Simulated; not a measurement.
# Starting-point dependence of the GW gap of Cs2SnI6 (Fm-3m)

Aim: G0W0 for Cs2SnI6 (Fm-3m) on several starting functionals, at one mesh, band count and screening cutoff.

Main program and level: unnamed code; G0W0 on several functionals, plane waves, PAW.

In doubt: masses and optical values from hybrid runs of this build are listed as unsure (steps 3, 4), which bears on the screening that GW takes from such a start.

### Step 1. Starting point

Symmetry: Fm-3m, No. 225, cubic system. The conventional cell has a = 11.628 Å, b = 11.628 Å, c = 11.628 Å, α = 90.00°, β = 90.00°, γ = 90.00°. Nearest to Cs lie 12 I at 4.11 Å. Sn has 6 I at 2.85 Å nearest. Nearest to I lie 1 Sn at 2.85 Å and 4 Cs at 4.11 Å. Farther neighbours and most contacts between anions are not listed.

As a file:

```cif
data_structure
_symmetry_space_group_name_H-M 'Fm-3m'
_symmetry_Int_Tables_number 225
_cell_length_a 11.6276
_cell_length_b 11.6276
_cell_length_c 11.6276
_cell_angle_alpha 90.000
_cell_angle_beta 90.000
_cell_angle_gamma 90.000
_cell_volume 1572.06
loop_
_atom_site_label
_atom_site_type_symbol
_atom_site_symmetry_multiplicity
_atom_site_Wyckoff_symbol
_atom_site_fract_x
_atom_site_fract_y
_atom_site_fract_z
_atom_site_occupancy
Cs1 Cs 8 c 0.25000 0.75000 0.75000 1
Sn1 Sn 4 a 0.00000 0.00000 0.00000 1
I1 I 24 e 0.24536 0.00000 0.00000 1
```

The cell and positions come from the Crystallography Open Database and are kept as given unless a step says otherwise. Spin-orbit coupling is left out unless a step names it. The default PAW set here is soft_2. Its files were made with PBE.

### Step 2. G0W0 on PBE

Now the one-shot GW correction: screening in the RPA, then the self-energy of the levels asked for.

This step: G0W0 on PBE, plane waves, PAW.

input.yaml

```yaml
crystal:
  lattice:
    - [0.0, 5.8138, 5.8138]
    - [5.8138, 0.0, 5.8138]
    - [5.8138, 5.8138, 0.0]
  atoms:
    - { symbol: Cs, position: [0.25, 0.25, 0.25] }
    - { symbol: Cs, position: [0.75, 0.75, 0.75] }
    - { symbol: Sn, position: [0.0, 0.0, 0.0] }
    - { symbol: I, position: [0.75464, 0.24536, 0.24536] }
    - { symbol: I, position: [0.24536, 0.75464, 0.24536] }
    - { symbol: I, position: [0.24536, 0.75464, 0.75464] }
    - { symbol: I, position: [0.75464, 0.24536, 0.75464] }
    - { symbol: I, position: [0.24536, 0.24536, 0.75464] }
    - { symbol: I, position: [0.75464, 0.75464, 0.24536] }
kpoints:
  mp_grid: { grid: [2, 2, 2] }
hamiltonian:
  xc: pbe
scf:
  occupations: { method: fixed }
gw:
  n_empty_bands: 1029
  ecut_chi: 110.0
  qp_bands: [v3, c3]
  qp_kpoints: band_edges
  screening: { model: contour_deformation }
```

Command:

```
$ dft run input.yaml --threads 3 --pin off --max-ram 64512MiB --backend cuda --events-out ev --progress --plain --runs-dir out --devices 1 --max-vram 24GiB  # rebuilt from the run's record
```

Numbers of over 12 decimals in the logs are rounded to 6 here.

The log of the run:

```text
GPUs: using 1 of 1 available (devices: 1).
Engine: dft, x86_64-unknown-linux-gnu
Pseudopotentials: kind: paw
Pseudopotential: Cs, paw, valence charge 9, recommended cutoff 420 eV (normal), Cs.paw
Pseudopotential: Sn, paw, valence charge 14, recommended cutoff 420 eV (normal), Sn.paw
Pseudopotential: I, paw, valence charge 17, recommended cutoff 420 eV (normal), I.paw
Functional definition: PBE
  parameter kappa = 0.804
  parameter beta = 0.066725
  exchange = pbe_x(kappa = kappa, mu = beta*pi^2/3)
  correlation = pbe_c(beta = beta)
device memory: the entry about to start is reckoned to put 4.9 GiB on a device that reports 70.2 GiB free (of which the cap on the GPU budget leaves the run 24.0 GiB)
GPU FFT provider: cuFFT
GPU libraries: cuBLAS 13.8.2, cuFFT 12.4.0, cuSOLVER 12.3.4
Crystal: 9 atoms, lattice volume = 393.016 Å³
Basis set: ecut = 420 eV, 7727 PW (Γ)
Bands: 81, of which v1, the nominal top of the filled ones, is band 67 counted from 1 (66 counted from 0)
Symmetry: 48 space group operations
Space group: Fm-3m (ITA 225), of the structure as read, at distance tolerance 7.3e-5 Å
k-points: 3 of 8
Non-local potential: Cs, projectors of the file, l = 0: 3, l = 1: 2, l = 2: 2, l = 3: 2
Non-local potential: Sn, projectors of the file, l = 0: 2, l = 1: 2, l = 2: 2, l = 3: 2
Non-local potential: I, projectors of the file, l = 0: 2, l = 1: 2, l = 2: 2, l = 3: 2
PAW form: soft (Blöchl's): semilocal exchange-correlation on the pseudo side does not see the compensation charge
PAW one-centre angular grid: Cs, 194 points (default); XC on 64 Gauss nodes
PAW one-centre angular grid: Sn, 590 points (default); XC on 64 Gauss nodes
PAW one-centre angular grid: I, 590 points (default); XC on 64 Gauss nodes
Initial density: superposition of atomic densities (neutral atoms: chi_scale 0, normalization atom), corrected by the library's trained network
Initial wavefunctions: pseudopotential atomic-orbital guess
GPU buffer pool allocated for 216000 grid points (all kernels)
GPU transforms: local potential and band sums: pruned to the plane-wave sphere, on 54×60×60
Functional: x = pbe(κ = 0.804, μ = 0.219515), c = pbe(β = 0.066725)
SCF iter   1: F=—  HF=-62451.184720 eV  |F-HF|=—  |Δ(HF+E_count)|=         —  Δρ=1.01e-3  dr2=6.95e-3  ethr=1.77e-3  ⟨swp⟩=6.0  Hψ=830  notcnv=0  defer=32
preconditioner: auto → Resta (q_TF=auto, 2.280 Å⁻¹)  ε∞=3.0  [insulator: Δε(μ)=0.173 eV  Ē_g=10.157 eV  n_scr=64 (ndim 8)  ℏωp=14.5 eV  f_vac=0.063  ε∞_Penn≈3.0]
SCF iter   2: F=—  HF=-62451.183735 eV  |F-HF|=—  |Δ(HF+E_count)|=   9.84e-4  Δρ=5.28e-4  dr2=2.20e-3  ethr=5.18e-6  ⟨swp⟩=3.0  Hψ=526  notcnv=0  defer=33
SCF iter   3: F=—  HF=-62451.183655 eV  |F-HF|=—  |Δ(HF+E_count)|=   8.02e-5  Δρ=2.62e-4  dr2=5.64e-4  ethr=1.64e-6  ⟨swp⟩=2.7  Hψ=379  notcnv=0  defer=33
SCF iter   4: F=—  HF=-62451.183849 eV  |F-HF|=—  |Δ(HF+E_count)|=   1.94e-4  Δρ=9.73e-5  dr2=4.74e-5  ethr=4.21e-7  ⟨swp⟩=3.0  Hψ=424  notcnv=0  defer=33
SCF iter   5: F=—  HF=-62451.183868 eV  |F-HF|=—  |Δ(HF+E_count)|=   1.88e-5  Δρ=3.21e-5  dr2=9.99e-6  ethr=3.53e-8  ⟨swp⟩=2.0  Hψ=417  notcnv=0  defer=32
SCF iter   6: F=—  HF=-62451.183874 eV  |F-HF|=—  |Δ(HF+E_count)|=   5.65e-6  Δρ=7.60e-6  dr2=7.16e-7  ethr=7.46e-9  ⟨swp⟩=3.0  Hψ=520  notcnv=0  defer=32
SCF iter   7: F=-62451.183874 eV  HF=-62451.183874 eV  |F-HF|=1.14e-8  |Δ(HF+E_count)|=   6.54e-7  Δρ=4.15e-6  dr2=7.59e-8  ethr=7.46e-11  ⟨swp⟩=16.0  Hψ=1631  notcnv=0
SCF 1 converged in 7 iterations: F = -62451.183874 eV  dr2 = 7.59e-8
  greatest PAW one-centre occupation: 0.999 electrons in one spin orbital (limit 2), on the I atom at site 5 (counted from 0), in its partial waves of l = 2
device memory: the entry about to start is reckoned to put 5.9 GiB (of the 6.0 GiB reckoned in all, the device holds 0.1 GiB already) on a device that reports 70.0 GiB free (of which the cap on the GPU budget leaves the run 23.9 GiB)
NSCF: frozen V_eff on 3 k-points
the band table was solved once the SCF had ended and its energy, with any forces and stress, was formed, with the checks that follow a solve (1210 applications of the Hamiltonian). They found nothing against the state; the energy, forces and stress were not computed again (output.eigenvalues in the input reference)
device memory: the entry about to start is reckoned to put 10.0 GiB on a device that reports 70.2 GiB free (of which the cap on the GPU budget leaves the run 24.0 GiB)
NSCF: frozen V_eff on 3 k-points
G₀W₀ screening: q 1/3
[... further progress lines ...]
device memory: the entry about to start is reckoned to put 1.4 GiB on a device that reports 73.9 GiB free (of which the cap on the GPU budget leaves the run 24.0 GiB)
NSCF: frozen V_eff on 1 k-points
device memory: the entry about to start is reckoned to put 1.4 GiB on a device that reports 73.6 GiB free (of which the cap on the GPU budget leaves the run 24.0 GiB)
NSCF: frozen V_eff on 1 k-points
SCF converged after 7 iterations
Free energy (F): -62451.183874 eV
Harris-Foulkes:  -62451.183874 eV  (|F-HF|=1.14e-8)
Internal energy: -62451.183874 eV  (E = F + TS)
E sigma→0 (E₀):  -62451.183874 eV
Fermi energy:    4.690646 eV
--- Per-component energies (eV) ---
  E_band       = -2579.650922
  E_kinetic    = 1607.201521
  E_local      = -15393.346087  (includes V_loc(G=0)·N_el)
  E_nonlocal   = -515.021645
  E_hartree    = 7872.837157
  E_xc         = -1498.969820
  E_vxc        = -1120.068205  (∫ρ·V_xc dr)
  E_paw        = -43172.479153  (= ΣΔE_a)
  E_vpaw       = -2904.108321  (= ΣTr[D̂ρ^β])
  E_aug_tail   = -0.000127  (compensation charges beyond the density's cutoff)
  E_ewald      = -11351.405722
  E_smearing   = -0.000000  (= −TS)
  E_closure    = 0.000000  (closes the sum)
  Σ components = -62451.183874   (vs F -62451.183874, Δ=0.00e0)
--- Band table (eV) ---
  k-point 0: bands = [... 63 lower, 4.2137, 4.6906, 4.6906, 4.6906, 4.8331, 8.7208, 8.7208, 8.7208, ... 10 higher]
  k-point 1: bands = [... 63 lower, 4.2234, 4.3105, 4.4010, 4.4010, 5.8138, 8.1724, 9.8307, 9.8307, ... 10 higher]
  k-point 2: bands = [... 63 lower, 3.9764, 3.9764, 4.0498, 4.6622, 6.1632, 9.2347, 9.2347, 9.4026, ... 10 higher]
--- G₀W₀: contour deformation, 9 samples at zero and on the imaginary axis and 2 off it, 8 q-points, 1029 empty bands' worth ---
  eigenvalues of the whole cell's RPA ε∞ on this k-mesh (on a slab, of 1 + 4πα/V) = 11.5350, 11.5350, 11.5350; static W/v taken at q = 0 is 0.086693
  bands read: the sum over 1096 bands ends inside a degenerate multiplet in 1 slot, whose members it reads at an even weight; the widest, k=0: bands 1095 to 1097 (counted from 1) at 2/3 each
  gw.qp_kpoints: band_edges: 3 of 3 stored k-points solved, in 1 pass; an edge of the gap read off the rows below is read off those points alone
  `?` marks the rows in doubt; gw_qp.tsv's column doubts and the gw_qp event give each row's grounds
    ik  band        ε_KS         Σx   Σc(E_QP)       V_xc       Z   E_QP_lin       E_QP  E_QP is
     0    65      4.6906   -17.8746     2.3393   -14.8734  0.6663     3.8642     4.0288  root ?
     0    66      4.6906   -17.8746     2.3393   -14.8734  0.6663     3.8642     4.0288  root ?
     0    67      4.6906   -17.8746     2.3393   -14.8734  0.6663     3.8642     4.0288  root ?
     0    68      4.8331   -10.3356    -2.8681   -13.3544  0.6779     4.9868     4.9838  root
     0    69      8.7208    -7.6863    -3.9943   -11.9487  0.6871     9.0015     8.9889  root
     0    70      8.7208    -7.6863    -3.9943   -11.9487  0.6871     9.0015     8.9889  root
     1    65      4.3105   -17.4820     2.4693   -14.3359  0.6636     3.4513     3.6336  root ?
     1    66      4.4010   -17.6051     2.2005   -14.7741  0.6625     3.6328     3.7705  root ?
     1    67      4.4010   -17.6051     2.2005   -14.7741  0.6625     3.6328     3.7705  root ?
     1    68      5.8138   -11.1615    -3.1309   -14.5281  0.6790     6.0583     6.0495  root
     1    69      8.1724    -7.2784    -3.8678   -11.3383  0.6931     8.3703     8.3645  root
     1    70      9.8307    -9.1409    -4.4787   -13.9892  0.6624    10.2291    10.2002  root
     2    65      3.9764   -17.1778     2.4205   -14.1005  0.6548     3.1614     3.3197  root ?
     2    66      4.0498   -17.4769     1.7879   -15.1696  0.6566     3.4546     3.5304  root
     2    67      4.6622   -17.7846     2.3323   -14.7907  0.6662     3.8365     4.0007  root ?
     2    68      6.1632   -11.6869    -3.2347   -15.1930  0.6759     6.4472     6.4346  root
     2    69      9.2347    -8.1777    -4.2209   -12.7020  0.6749     9.5554     9.5381  root
     2    70      9.2347    -8.1777    -4.2209   -12.7020  0.6749     9.5554     9.5381  root
```

Run time: 10 s. Hardware: 1 × NVIDIA H100 80GB HBM3 (shared by 3 runs) with 3 threads of AMD EPYC 7R13 (Zen 3), shared host; peak memory 2.6 GiB; 17 s of CPU time.

Reading the cycles: dr2 is the Hartree energy of the density residual (eV), the measure of convergence; HF is the Harris–Foulkes estimate of the energy, which meets the free energy F at convergence.

This step gave:

- bands summed: 1096
- RPA ε∞ on this mesh (eigenvalues): 11.53, 11.53, 11.53
- plane waves in the screening matrix: 965
- q-points in the mesh: 8
- G0W0 gap on the mesh: 0.9551 eV
- k of the valence top: 0, 0, 0
- k of the conduction bottom: 0, 0, 0
- starting gap on the mesh: 0.1424 eV
- Z at the valence top: 0.6663
- Z at the conduction bottom: 0.6779
- least direct G0W0 gap on the computed points: 0.9551 eV

The gap on the mesh goes from 0.14 eV to 0.96 eV, a correction of +0.81 eV. The program marks an edge row as in doubt. Between the two edge states, bare exchange in place of the xc potential would open the gap by 6.02 eV, and correlation takes back 5.21 eV.

### Step 3. G0W0 on HSE06

The same correction from a different start measures what one shot leaves open.

This step: G0W0 on HSE06, plane waves, PAW.

input.yaml: that of step 2 with these lines changed.

```diff
@@ -18,3 +18,3 @@
 hamiltonian:
-  xc: pbe
+  xc: hse06
 scf:
```

The log of the run:

```text
GPUs: using 1 of 1 available (devices: 1).
[...]
davidson cushion auto → on  (no smearing: the cushion is to keep the highest requested band from converging to the state above it; pin scf.eigensolver.cushion to override)
[...]
GPU FFT provider: cuFFT
GPU libraries: cuBLAS 13.8.2, cuFFT 12.4.0, cuSOLVER 12.3.4
Crystal: 9 atoms, lattice volume = 393.016 Å³
Basis set: ecut = 420 eV, 7727 PW (Γ)
Bands: 81, of which v1, the nominal top of the filled ones, is band 67 counted from 1 (66 counted from 0)
[... 1 set-up line as in the run before ...]
[...]
k-points: 3 of 8
[...]
GPU buffer pool allocated for 216000 grid points (all kernels)
[...]
SCF iter   1: F=—  HF=-62451.180176 eV  |F-HF|=—  |Δ(HF+E_count)|=         —  Δρ=9.40e-4  dr2=4.88e-3  ethr=1.77e-3  ⟨swp⟩=13.3  Hψ=1139  notcnv=0
[...]
SCF iter   5: F=-62451.184821 eV  HF=-62451.184815 eV  |F-HF|=5.22e-6  |Δ(HF+E_count)|=   3.95e-5  Δρ=2.83e-5  dr2=1.76e-6  ethr=2.12e-8  ⟨swp⟩=4.0  Hψ=649  notcnv=0
SCF 1 stopped early in 5 iterations: F = -62451.184821 eV  dr2 = 1.76e-6
[...]
GPU FFT provider: cuFFT
GPU libraries: cuBLAS 13.8.2, cuFFT 12.4.0, cuSOLVER 12.3.4
[...]
GPU buffer pool allocated for 216000 grid points (all kernels)
[...]
Free energy (F): -62493.819048 eV
Frozen-core exchange: fock
[...]
Internal energy: -62493.819048 eV  (E = F + TS)
E sigma→0 (E₀):  -62493.819048 eV
Fermi energy:    3.994713 eV
[...]
--- Band table (eV) ---
  k-point 0: bands = [... 63 lower, 3.5213, 3.9947, 3.9947, 3.9947, 4.9180, 9.0413, 9.0413, 9.0413, ... 2 higher]
  k-point 1: bands = [... 63 lower, 3.5226, 3.5869, 3.7399, 3.7399, 5.9593, 8.4456, 10.2552, 10.2568, ... 2 higher]
  k-point 2: bands = [... 63 lower, 3.2608, 3.2608, 3.4758, 3.9679, 6.3333, 9.5996, 9.5996, 9.7722, ... 2 higher]
  guard bands above this table: 8 of the run's 81 bands. The solve was not asked for them (output.publish_guard_bands: true or output.eigenvalues: true publishes all)
[...]
0    65      3.9947   -17.8737     1.7519   -15.5502  0.7646     3.4060     3.4231  root
     0    66      3.9947   -17.8737     1.7519   -15.5502  0.7646     3.4060     3.4231  root
     0    67      3.9947   -17.8737     1.7519   -15.5502  0.7646     3.4060     3.4231  root
     0    68      4.9180   -10.0605    -2.7846   -13.1302  0.7836     5.2057     5.2031  root
     0    69      9.0413    -7.4452    -3.6635   -11.3827  0.8017     9.3208     9.3154  root
     0    70      9.0413    -7.4452    -3.6635   -11.3827  0.8017     9.3208     9.3154  root
     1    65      3.5869   -17.4988     1.8459   -15.0620  0.7600     2.9769     2.9961  root
     1    66      3.7399   -17.6345     1.6267   -15.4799  0.7614     3.1976     3.2120  root
[...]
2    67      3.9679   -17.7980     1.7471   -15.4786  0.7645     3.3784     3.3956  root
     2    68      6.3333   -11.3858    -3.0750   -14.8426  0.7778     6.7207     6.7150  root
     2    69      9.5996    -7.9048    -3.8486   -12.0417  0.7758     9.8915     9.8879  root
     2    70      9.5996    -7.9048    -3.8486   -12.0417  0.7758     9.8915     9.8879  root
```

Elapsed: 93 s, on 1 × NVIDIA H100 80GB HBM3 (shared by 3 runs) with 3 threads; peak memory 2.7 GiB.

This step gave:

| Property | Result |
| --- | --- |
| bands summed | 1096 |
| RPA ε∞ on this mesh (eigenvalues) | 4.548, 4.548, 4.548 |
| plane waves in the screening matrix | 965 |
| q-points in the mesh | 8 |
| G0W0 gap on the mesh | 1.780 eV |
| k of the valence top | 0, 0, 0 |
| k of the conduction bottom | 0, 0, 0 |
| starting gap on the mesh | 0.9233 eV |
| Z at the valence top | 0.7646 |
| Z at the conduction bottom | 0.7836 |
| least direct G0W0 gap on the computed points | 1.780 eV |

Against the run with 2×2×2 mesh, 1029 empty bands, screening to 110 eV on PBE, the gap moves by +0.82 eV, while the start moved by +0.78 eV.

### Step 4. G0W0 on PBE0

This step: G0W0 on PBE0, plane waves, PAW.

input.yaml: that of step 3 with these lines changed.

```diff
@@ -18,3 +18,3 @@
 hamiltonian:
-  xc: hse06
+  xc: pbe0
 scf:
```

The log of the run:

```text
GPUs: using 1 of 1 available (devices: 1).
[...]
GPU FFT provider: cuFFT
GPU libraries: cuBLAS 13.8.2, cuFFT 12.4.0, cuSOLVER 12.3.4
Crystal: 9 atoms, lattice volume = 393.016 Å³
Basis set: ecut = 420 eV, 7727 PW (Γ)
Bands: 81, of which v1, the nominal top of the filled ones, is band 67 counted from 1 (66 counted from 0)
[... 1 set-up line as in the run before ...]
[...]
k-points: 3 of 8
[...]
1    65      3.2103   -17.4898     1.6645   -15.4222  0.7922     2.8036     2.8072  root
     1    66      3.3737   -17.6316     1.4585   -15.8396  0.7935     3.0379     3.0402  root
[...]
2    67      3.5976   -17.7910     1.5755   -15.8339  0.7956     3.2131     3.2161  root
     2    68      6.6793   -11.3502    -2.9664   -14.4654  0.8093     6.8284     6.8281  root
     2    69      9.9555    -7.8791    -3.6932   -11.6525  0.8211    10.0359    10.0357  root
     2    70      9.9555    -7.8791    -3.6932   -11.6525  0.8211    10.0359    10.0357  root
[key lines of the parts left out:]
Free energy (F): -62485.773601 eV
Fermi energy:    3.623632 eV
```

It took 69 s on 1 × NVIDIA H100 80GB HBM3 (shared by 3 runs) with 3 threads; peak memory 2.8 GiB.

This step gave:

```yaml
bands_summed: 1096
rpa_eps_infinity_on_this_mesh_eigenvalues: 3.863, 3.863, 3.863
plane_waves_in_the_screening_matrix: 965
g0w0_gap_on_the_mesh: 2.050 eV
k_of_the_valence_top: 0, 0, 0
k_of_the_conduction_bottom: 0, 0, 0
starting_gap_on_the_mesh: 1.610 eV
least_direct_g0w0_gap_on_the_computed_points: 2.050 eV
```

Against the run with 2×2×2 mesh, 1029 empty bands, screening to 110 eV on HSE06, the gap moves by +0.27 eV, while the start moved by +0.69 eV.

### Step 5. The starts together

All on the 2×2×2 mesh with 1029 empty bands and screening to 110 eV. Times are wall times on 1 × NVIDIA H100 80GB HBM3 (shared by 3 runs) with 3 threads of AMD EPYC 7R13 (Zen 3), shared host, good to a factor of about two.

| start | starting gap (eV) | shift (eV) | G0W0 gap (eV) | RPA ε∞ (harmonic mean) | Z (valence, conduction) | time |
| --- | --- | --- | --- | --- | --- | --- |
| PBE | 0.14 | +0.81 | 0.96 | 11.53 | 0.67, 0.68 | 10 s |
| HSE06 | 0.92 | +0.86 | 1.78 | 4.55 | 0.76, 0.78 | 93 s |
| PBE0 | 1.61 | +0.44 | 2.05 | 3.86 | 0.80, 0.82 | 69 s |

The parts of the quasiparticle energy at the two band edges (eV; QP = start + Σx + Σc − Vxc):

| run | edge | start | Σx | Σc | Vxc | Z | QP |
| --- | --- | --- | --- | --- | --- | --- | --- |
| PBE | valence top | 4.69 | -17.87 | 2.34 | -14.87 | 0.67 | 4.03 |
| PBE | conduction bottom | 4.83 | -10.34 | -2.87 | -13.35 | 0.68 | 4.98 |
| HSE06 | valence top | 3.99 | -17.87 | 1.75 | -15.55 | 0.76 | 3.42 |
| HSE06 | conduction bottom | 4.92 | -10.06 | -2.78 | -13.13 | 0.78 | 5.20 |
| PBE0 | valence top | 3.62 | -17.86 | 1.58 | -15.90 | 0.80 | 3.24 |
| PBE0 | conduction bottom | 5.23 | -10.03 | -2.70 | -12.79 | 0.82 | 5.29 |

For a hybrid start, Vxc holds its share of exact exchange.

### Step 6. Outcome

| Item | Value |
| --- | --- |
| G0W0@PBE | 0.96 eV (start 0.14 eV) |
| G0W0@HSE06 | 1.78 eV (start 0.92 eV) |
| G0W0@PBE0 | 2.05 eV (start 1.61 eV) |
| known limits | not at the basis limit; no spin-orbit coupling; coarse k mesh |

What this shows: The starting gaps span 1.47 eV and the G0W0 gaps 1.10 eV. Between PBE and PBE0, 1.10 eV of the 1.47 eV survives, 75 %. The smallest correction, +0.44 eV, is on PBE0, the start nearest to reproducing itself. Bands and cutoff are finite, so the gap is not at the basis limit. The miss can reach some tenths of an eV and take either sign; the mesh is an error of its own. The 2×2×2 mesh is coarse for this cell (its supercell is 16 Å along the shortest edge). The RPA ε∞ on it, from the PBE start, is 11.53; such meshes misread the long-range screening, most where the gap is narrow. The program warns that the mesh is coarse for exact exchange, which bears on the hybrid start's gap. The many-body steps are scalar-relativistic: spin-orbit coupling is not in them. The program marks a band-edge row as in doubt, so the gap is less sure than its digits.

[Paths, hosts, dates, memory and timing lines, banners, echoed tables and standing remarks are left out of the program output.]

[Logs are printed without paths, hosts, clocks, repeated set-up lines and the standing remarks that a program may print on its own settings, such as how far it seeks lower states.]

[Runs of the session that timed out or met a known fault of the program may be left out.]

[Cells called generated may have been cut or substituted from an entry of the Crystallography Open Database or the Materials Project.]

[Hosts, paths, dates, database ids (printed as entryN), source tags and the programs' standing remarks are cut or masked in the printed files.]
